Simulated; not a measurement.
Consider MgCr2S4, space group P-3m1.

```xyz
14
Lattice="3.5081 0.0000 0.0000 -3.5081 6.0762 0.0000 0.0000 0.0000 12.0789" Properties=species:S:1:pos:R:3 pbc="T T T"
Mg    0.0000    0.0000    6.0395
Mg   -1.7541    3.0381    6.0395
Cr    0.0000    0.0000    9.1763
Cr   -1.7541    3.0381    9.1763
Cr    0.0000    0.0000    2.9027
Cr   -1.7541    3.0381    2.9027
S     0.0000    2.0254    1.7104
S    -1.7541    5.0635    1.7104
S     0.0000    2.0254    7.6232
S    -1.7541    5.0635    7.6232
S     1.7541    1.0127   10.3685
S     0.0000    4.0508   10.3685
S     1.7541    1.0127    4.4557
S     0.0000    4.0508    4.4557
```

Level of theory: PBEsol; plane-wave spin-polarised DFT, collinear, default PAW files, self-consistent single point. Settings: cutoff 420 eV, 8×4×2 k-mesh, Fermi-Dirac occupations, smearing width 0.1 eV, initial order antiferro q=(0,1/2,0) +--+, supercell matrix ([1, 0, 0], [0, 2, 0], [0, 0, 1]), start orbitals atoms, PAW set soft 2, starting moments on Cr, summing to 0 μB. Functional: PBEsol. The cell is a computed entry of a database, at its computed volume; whether it is the phase that this substance takes at low temperature was not checked, so the results belong to this structure alone.

In doubt: warnings of the run leave room for a lower electronic state, so energies may not be the lowest and differences between runs may mislead.

**Question.** Give the site moment at this level of theory.

Opposed moments of equal size cancel, so the cell has no net moment. Symmetry leaves 4 kinds of site among the 14 atoms, and equivalent atoms carry values of equal size. Of the site moment by atom, the largest in size is 2.51 μB, on Cr3.

Site moment by atom:

| atom | site moment (μB) |
| --- | --- |
| Mg1 | 0.00 |
| Mg2 | 0.00 |
| Cr3 | 2.51 |
| Cr4 | -2.51 |
| Cr5 | -2.51 |
| Cr6 | 2.51 |
| S7 | -0.03 |
| S8 | 0.03 |
| S9 | 0.00 |
| S10 | 0.00 |
| S11 | -0.03 |
| S12 | 0.03 |
| S13 | 0.00 |
| S14 | 0.00 |

Measured cost: 16 s on 4 threads of Arm Neoverse V1, shared host (SCF, PBEsol, spin-polarised, MgCr2S4, 14 atoms, k-mesh 8×4×2, cutoff 420 eV).

[Logs and program files are shortened in this print: banners, set-up blocks, solver, clock and traceback lines can be left out without a mark of their own.]

[Logs are printed without paths, hosts, clocks, repeated set-up lines and the standing remarks that a program may print on its own settings, such as how far it seeks lower states.]

[Hosts, paths, dates, database ids (printed as entryN), source tags and the programs' standing remarks are cut or masked in the printed files.]

[Where a cell is said to come from a database of computed structures, the database is the Materials Project.]
